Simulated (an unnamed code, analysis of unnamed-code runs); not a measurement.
# A hop of F in SrClF (P4/nmm), charge +1, part 2 of 2

Aim: the barrier of one jump in SrClF (P4/nmm) at charge +1: V_F hop (2.9 Å). The model is a cell of 48 host atoms with 1 F taken out; F is the atom that moves.

unnamed code; plane-wave PAW DFT, PBEsol; nudged elastic band between two relaxed defect structures at fixed charge in a uniform background.

So far, barrier forward (eV): step 4 (nudged elastic band, charge +1, PBEsol) 0.583; step 6 (barrier from single points, PBEsol, denser k-mesh) 0.588; step 8 (barrier from single points, HSE06) 0.623.

**9. Single point at the top of the path, PBEsol**

A single point at the top of the band gives the levels near the gap and the populations there.

This step: plane-wave PAW DFT, PBEsol; single point of a defect supercell on a structure of the PBEsol path.

File qp1.top.probe/input.yaml:

```yaml
crystal:
  lattice:
    - [8.17044219, 0.0, 0.0]
    - [0.0, 8.17044219, 0.0]
    - [0.0, 0.0, 13.82639926]
  atoms:
    - { symbol: Sr, position: [0.00813368, 0.25754111, 0.39278117] }
    - { symbol: Sr, position: [0.24871757, 9.067e-05, 0.09895149] }
[... 8 atom lines left out ...]
    - { symbol: F, position: [0.25321704, 0.25651233, 0.49779788] }
[... 8 atom lines left out ...]
    - { symbol: Sr, position: [0.24194198, 0.49389947, 0.60656099] }
[... 3 atom lines left out ...]
    - { symbol: F, position: [-0.00408572, 0.49536083, 0.50156758] }
    - { symbol: Sr, position: [0.48774784, 0.23912838, 0.38175298] }
[... 6 atom lines left out ...]
    - { symbol: Sr, position: [0.74252285, -0.00667465, 0.60655818] }
[... 1 atom line left out ...]
    - { symbol: Cl, position: [0.49594619, 0.24731726, 0.68292264] }
    - { symbol: F, position: [0.62341547, 0.3747445, 0.50097238] }
    - { symbol: F, position: [0.50512398, 0.00458838, 0.49780381] }
[... 2 atom lines left out ...]
    - { symbol: Cl, position: [0.75091228, 0.50229452, 0.31745889] }
[... 4 atom lines left out ...]
    - { symbol: Sr, position: [0.76232807, 0.51371033, 0.61758018] }
[... 2 atom lines left out ...]
    - { symbol: F, position: [0.74397011, 0.74728528, 0.50157797] }
total_charge: 1
basis:
  ecutwfc: 420
  xc_grid: 2
hamiltonian:
  xc: pbesol
kpoints:
  mp_grid: { grid: [1, 1, 1] }
scf:
  occupations: { method: fixed }
  max_iter: 100
output:
  forces: true
  eigenvalues: true
  eigenstates: { localisation: true }
  populations: true
  write_density: true
  write_potential: true
  volumetric_format: npy
  elf: true
checkpoint:
  write: "../qp1.top.probe.run"
  compress: false
  write_wavefunctions: false
  write_every: 100000
```

On the command line:

```
$ dft run input.yaml --threads 4 --pin off --max-ram 7536MiB --backend cpu --events-out ev --progress --plain --runs-dir out
```

It took 4.6 s on 4 threads of Intel Xeon 6975P-C (Granite Rapids), shared host; peak memory 1 GiB.

Read from the output:

| Quantity | Value |
| --- | --- |
| free energy | -84972.1001 eV |

States next to the filling edge at the first k-point, on the run's own zero (eigenstates.tsv). The participation number counts the atoms that a state is spread over, of 47; bands count from 0.

```tsv
spin	band	energy (eV)	occupation	participation	largest share on	share
both	182	4.581	2.00	18.0	Cl45	0.08
both	183	4.651	2.00	13.8	Cl39	0.11
both	184	4.690	2.00	15.2	Cl16	0.16
both	185	4.695	2.00	10.3	Cl9	0.20
both	186	4.710	2.00	14.9	Cl34	0.11
both	187	4.932	2.00	6.4	Cl34	0.26
both	188	10.096	0.00	24.9	Sr37	0.07
both	189	10.321	0.00	24.8	F35	0.11
both	190	10.676	0.00	23.2	Sr44	0.09
both	191	11.088	0.00	33.8	Sr2	0.04
both	192	11.440	0.00	31.5	Sr1	0.06
```

Under PBEsol at the zone centre alone, the highest filled state is spread over 6 of 47 atoms, and the lowest empty one, 5.16 eV above it, is spread over 25 of 47 atoms.

Löwdin populations of the atoms near the centre, and their excess over far atoms of the same element, which can also hold differences between inequivalent host sites (the log counts sites from 0):

```tsv
atom	distance from the centre (Å)	electrons	excess
F35	0.02	7.777	0.006
Sr25	2.27	8.313	0.006
Sr44	2.28	8.313	0.005
Cl39	2.92	7.700	-0.002
Cl34	2.93	7.700	-0.003
F36	3.18	7.771	0.001
F24	3.19	7.771	0.001
F11	3.19	7.771	0.001
```

ELF in the ab plane at fractional z = 0.500, through the centre, with atoms of F within 0.45 Å of it. It is the smooth field of the valence electrons, not physical close to the nuclei.

Ten even steps from '_' (0.01) to '@' (0.80), each cell a mean:
```
@@@@**..________..##@@@@@@@@++________..**@@@@
@@##--____________==%%@@@@##::__________::##@@
--::____..::::::____--====::__..--==--..__::--
______..++%%%%##--__________..++%%@@%%==______
______==@@@@@@@@##..________--%%@@@@@@%%::____
..____++@@%%**@@%%::________++@@%%**@@@@--____
______==@@@@%%@@%%::________==@@@@%%@@%%::____
______::##@@@@@@**..________::##@@@@%%++..____
==--..__::++++++--____________::====--..__::==
@@%%==__________________________________::##@@
%%@@##::________________..::::..________++@@@@
**@@%%::______________::==**##**--____..**@@%%
@@@@**..______________--##@@@@@@##::____++@@@@
@@##--____..::..______++@@@@##@@@@++____--**%%
::..__..++%%%%##--____==@@@@**%%@@**..____..::
______==@@@@@@@@**..__::##@@@@@@%%++..________
____..**@@####@@%%::____--**%%##**--__________
____..**@@%%%%@@##..______..----::..__________
______--%%@@@@%%++____________________________
==::____--++++--..__::----::____________..--==
@@##--____________--##%%%%##--________..==%%@@
@@@@**..________..**@@@@@@@@++..______..**@@@@
##@@##..__....__..%%@@####@@**..______..##@@##
```
Columns run along a (8.2 Å), rows up along b (8.2 Å). Atoms in or near the plane, at fractional coordinates: F at (0.25, 0.26), F at (0.99, 0.01), F at (0.26, 0.74), F at (0.00, 0.50), F at (0.62, 0.37), F at (0.51, 0.00), F at (0.74, 0.75).

Valence density in the ab plane at fractional z = 0.500, through the centre, with atoms of F within 0.45 Å of it. It is the smooth field of the valence electrons, not physical close to the nuclei.

Ten steps, logarithmic in the rise over the least value, from '_' (0 e/Å³) to '@' (12 e/Å³), each cell a mean:
```
%%++--..________..--**%%%%++::..______..::++%%
==--..____________::==++++--..__________..--==
::..____........__....::::........::....__..::
______..::====--..__________..::==++==::..____
______::==##%%**--..________::==##%%##--..____
..__..::**@@@@%%==..________::++%%@@%%==::____
______::++%%@@##--..________::==##%%##==..____
..____..--++**==::__________..::==++==::..__..
::....__..::::....____________....::....__..::
++==::__________________________________..--++
@@##--..____________________..__________::++%%
@@##==..________________..::--::..______::**@@
%%**--..______________..::++**++--..____::++##
==--..__........______..==##@@%%++::____..::==
....__..::----::..____..==%%@@%%++::______....
______::==####++::____..--**##**==..__________
____..--**@@@@##--..____..------..____________
____..::**@@@@##--..______......______________
______..--****==::____________________________
::..__....::::::..__........______________..::
++--..____....____..--====--..__________..--++
%%**--..________..--**%%##++::________..::++%%
@@##--..__....__..--##@@@@**--..______..--##@@
```
Columns run along a (8.2 Å), rows up along b (8.2 Å). Atoms in or near the plane, at fractional coordinates: F at (0.25, 0.26), F at (0.99, 0.01), F at (0.26, 0.74), F at (0.00, 0.50), F at (0.62, 0.37), F at (0.51, 0.00), F at (0.74, 0.75).

Electrostatic potential energy in the ab plane at fractional z = 0.500, through the centre, with atoms of F within 0.45 Å of it. With pseudopotentials it is smooth inside the atoms' cores, unlike the true potential.

Ten even steps from '0' (-37 eV) to '9' (11 eV), each cell a mean:
```
16999889994116999999961
79999999999679999999998
99999999999999999999999
99999889999999998799999
89998215999999982139999
89995002899999960018998
99997103999999982139999
99999668999999998789999
99999999999999999999999
68999999999999999999997
04999999999999999999961
02899999999999999999950
15999999999997469999972
89999999999982017999998
99999999999981016999999
99997326999996359999999
99994003999999999999999
99995004999999999999999
99999558999999999999999
99999999999999999999999
79999999999889999999997
15999999995227999999961
03999889992004999999940
```
Columns run along a (8.2 Å; values clipped at the 3rd and 97th percentile), rows up along b (8.2 Å). Atoms in or near the plane, at fractional coordinates: F at (0.25, 0.26), F at (0.99, 0.01), F at (0.26, 0.74), F at (0.00, 0.50), F at (0.62, 0.37), F at (0.51, 0.00), F at (0.74, 0.75).

The distance between the highest filled and the lowest empty level goes from 4.91 eV at the start to 5.16 eV at the top.

**10. Band with another choice: stiff springs**

Springs set the spacing of the images; the test is whether stiffer ones move the top.

This step: plane-wave PAW DFT, PBEsol; nudged elastic band between two relaxed defect structures at fixed charge in a uniform background.

File qp1.try0/input.yaml:

```yaml
crystal:
  lattice:
    - [8.17044219, 0.0, 0.0]
    - [0.0, 8.17044219, 0.0]
    - [0.0, 0.0, 13.82639926]
  atoms:
    - { symbol: Sr, position: [-0.00041988, 0.25311661, 0.40057558] }
    - { symbol: Sr, position: [0.24942766, 0.00050273, 0.09947602] }
    - { symbol: Cl, position: [0.2461038, 0.00054532, 0.32267148] }
    - { symbol: Cl, position: [-0.00040726, 0.25581313, 0.18179793] }
    - { symbol: F, position: [0.24909822, 0.24997595, -0.00020881] }
    - { symbol: F, position: [-0.00034152, 0.00049726, -0.0002358] }
    - { symbol: Sr, position: [-0.00034227, 0.250373, 0.90013084] }
    - { symbol: Sr, position: [0.25214933, 0.00055225, 0.59890785] }
    - { symbol: Cl, position: [0.25497905, 0.00049769, 0.81772676] }
    - { symbol: Cl, position: [-0.00040953, 0.24713631, 0.67688458] }
    - { symbol: F, position: [0.25882884, 0.25982444, 0.49974714] }
    - { symbol: F, position: [-0.00044863, 0.000566, 0.49975721] }
    - { symbol: Sr, position: [-0.00043062, 0.74796247, 0.40059507] }
    - { symbol: Sr, position: [0.2495596, 0.50050087, 0.10042372] }
    - { symbol: Cl, position: [0.26643611, 0.50052071, 0.3286495] }
    - { symbol: Cl, position: [-0.00033582, 0.74519316, 0.18180802] }
    - { symbol: F, position: [0.24911515, 0.75102376, -0.00020888] }
    - { symbol: F, position: [-0.00033735, 0.50053023, 0.00086308] }
    - { symbol: Sr, position: [-0.0003524, 0.7507001, 0.90010026] }
    - { symbol: Sr, position: [0.23476411, 0.50055098, 0.61024421] }
    - { symbol: Cl, position: [0.24598028, 0.50053145, 0.8232705] }
    - { symbol: Cl, position: [-0.00040807, 0.75397387, 0.67685316] }
    - { symbol: F, position: [0.2587909, 0.74132798, 0.49971681] }
    - { symbol: F, position: [-0.00038302, 0.50054381, 0.50140424] }
    - { symbol: Sr, position: [0.49959442, 0.23570763, 0.38927811] }
    - { symbol: Sr, position: [0.74983781, 0.00054316, 0.0994306] }
    - { symbol: Cl, position: [0.7530282, 0.0005412, 0.32263226] }
    - { symbol: Cl, position: [0.49964829, 0.24682027, 0.17627998] }
    - { symbol: F, position: [0.75016861, 0.25002608, -0.00022443] }
    - { symbol: F, position: [0.49962975, 0.00053761, -0.00127205] }
    - { symbol: Sr, position: [0.49961278, 0.25045473, 0.89917249] }
    - { symbol: Sr, position: [0.74699443, 0.00055536, 0.59892985] }
    - { symbol: Cl, position: [0.74428716, 0.00047781, 0.81776304] }
    - { symbol: Cl, position: [0.49963798, 0.26728361, 0.67085028] }
    - { symbol: F, position: [0.74037358, 0.25980178, 0.49973724] }
    - { symbol: F, position: [0.49958897, 0.00057931, 0.49806049] }
    - { symbol: Sr, position: [0.49959362, 0.76542166, 0.38927229] }
    - { symbol: Sr, position: [0.74972504, 0.50055067, 0.10040095] }
    - { symbol: Cl, position: [0.73280635, 0.50058353, 0.32863479] }
    - { symbol: Cl, position: [0.49960537, 0.75423934, 0.17628208] }
    - { symbol: F, position: [0.75019089, 0.75104472, -0.00019626] }
    - { symbol: F, position: [0.49961542, 0.50051495, -0.00018175] }
    - { symbol: Sr, position: [0.49962263, 0.75059484, 0.89921547] }
    - { symbol: Sr, position: [0.76447348, 0.50056435, 0.61026287] }
    - { symbol: Cl, position: [0.75325501, 0.50055886, 0.82328575] }
    - { symbol: Cl, position: [0.49957399, 0.73372405, 0.67082306] }
    - { symbol: F, position: [0.74036441, 0.74127376, 0.49975244] }
total_charge: 1
basis:
  ecutwfc: 420
  xc_grid: 2
hamiltonian:
  xc: pbesol
kpoints:
  mp_grid: { grid: [1, 1, 1] }
scf:
  occupations: { method: fixed }
  max_iter: 100
output:
  forces: true
neb:
  images: 5
  f_tol: 0.05
  climbing: true
  initial_path: idpp
  max_iterations: 30
  order_check: false
  spring: 10.0
  final_atoms:
    - { symbol: Sr, position: [0.01402382, 0.25104674, 0.38924867] }
    - { symbol: Sr, position: [0.2492219, 0.00076685, 0.09942142] }
[... 8 atom lines left out ...]
    - { symbol: F, position: [0.24916769, 0.25104749, 0.49802904] }
[... 8 atom lines left out ...]
    - { symbol: Sr, position: [0.2491266, 0.49848577, 0.59893266] }
[... 3 atom lines left out ...]
    - { symbol: F, position: [-0.00978079, 0.49217563, 0.49974962] }
    - { symbol: Sr, position: [0.48437138, 0.25107001, 0.3893669] }
[... 6 atom lines left out ...]
    - { symbol: Sr, position: [0.74923079, -0.01382706, 0.61036123] }
[... 1 atom line left out ...]
    - { symbol: Cl, position: [0.51612097, 0.25100967, 0.6706187] }
    - { symbol: F, position: [0.50801558, 0.49217847, 0.49981888] }
    - { symbol: F, position: [0.50812913, 0.00989707, 0.49980113] }
[... 2 atom lines left out ...]
    - { symbol: Cl, position: [0.74910392, 0.48418039, 0.32890519] }
[... 4 atom lines left out ...]
    - { symbol: Sr, position: [0.74916335, 0.5158627, 0.61031093] }
[... 2 atom lines left out ...]
    - { symbol: F, position: [0.74913734, 0.7510308, 0.50157483] }
```

Run time: 89 s. Hardware: 4 threads; peak memory 3.1 GiB; 3.7 min of CPU time.

The change under test: stiff springs; step limits can differ too, as the input shows.

Images along the path:

```tsv
image	path (Å)	energy (eV)	F35: x, y, z (Å)
0	0.000	0.0000	6.049, 2.123, 6.910
1	0.491	0.1479	5.759, 2.402, 6.922
2	0.982	0.4455	5.430, 2.725, 6.927
3	1.473	0.5832	5.094, 3.062, 6.927
4	1.967	0.4442	4.755, 3.400, 6.927
5	2.461	0.1447	4.430, 3.731, 6.922
6	2.955	0.0001	4.151, 4.021, 6.911
```

This step gave:

```
free energy      : -84972.1001 eV
barrier forward  : 0.5832 eV
barrier backward : 0.5830 eV
end less start   : 1.42e-4 eV
hop length       : 2.685 Å
```

Track of the atom that was set to move:

```tsv
image	x (Å)	y (Å)	z (Å)	nearest neighbour	distance (Å)
0	6.049	2.123	6.91	Sr	2.498
1	5.759	2.402	6.922	Sr	2.391
2	5.43	2.725	6.927	Sr	2.303
3	5.094	3.062	6.927	Sr	2.275
4	4.755	3.4	6.927	Sr	2.303
5	4.43	3.731	6.922	Sr	2.393
6	4.151	4.021	6.911	Sr	2.5
```

This gives 0.583 eV against the band's 0.583 eV, in 5 iterations against 5.

**11. Outcome**

```
barrier forward                                   : 0.58 eV
barrier backward                                  : 0.58 eV
end less start                                    : 0.00 eV
hop length                                        : 2.68 Å
band iterations, as the log counts them           : 5
barrier from single points, PBEsol, denser k-mesh : 0.59 eV
barrier from single points, HSE06                 : 0.62 eV
```

What this shows: The top of the band lies 0.58 eV above the start and 0.58 eV above the end, which are alike in energy and neighbours. With an assumed prefactor of 1e13 per second it gives one hop a second along this one path at about 230 K; whether such hops link up through the crystal wasn't checked. At the top F35 stands 2.27 Å from its nearest Sr, 0.22 Å closer than at the start. Across functionals on this path (PBEsol 0.583 and HSE06 0.623 eV) the forward values spread by 0.039 eV. No image-charge correction is applied; it largely cancels along a path if the charge stays localised alike. What this leaves open: periodic copies of the defect are only 8.2 Å apart.

[Logs are printed without paths, hosts, clocks, repeated set-up lines and the standing remarks that a program may print on its own settings, such as how far it seeks lower states.]

[Hosts, paths, dates, database ids (printed as entryN), source tags and the programs' standing remarks are cut or masked in the printed files.]
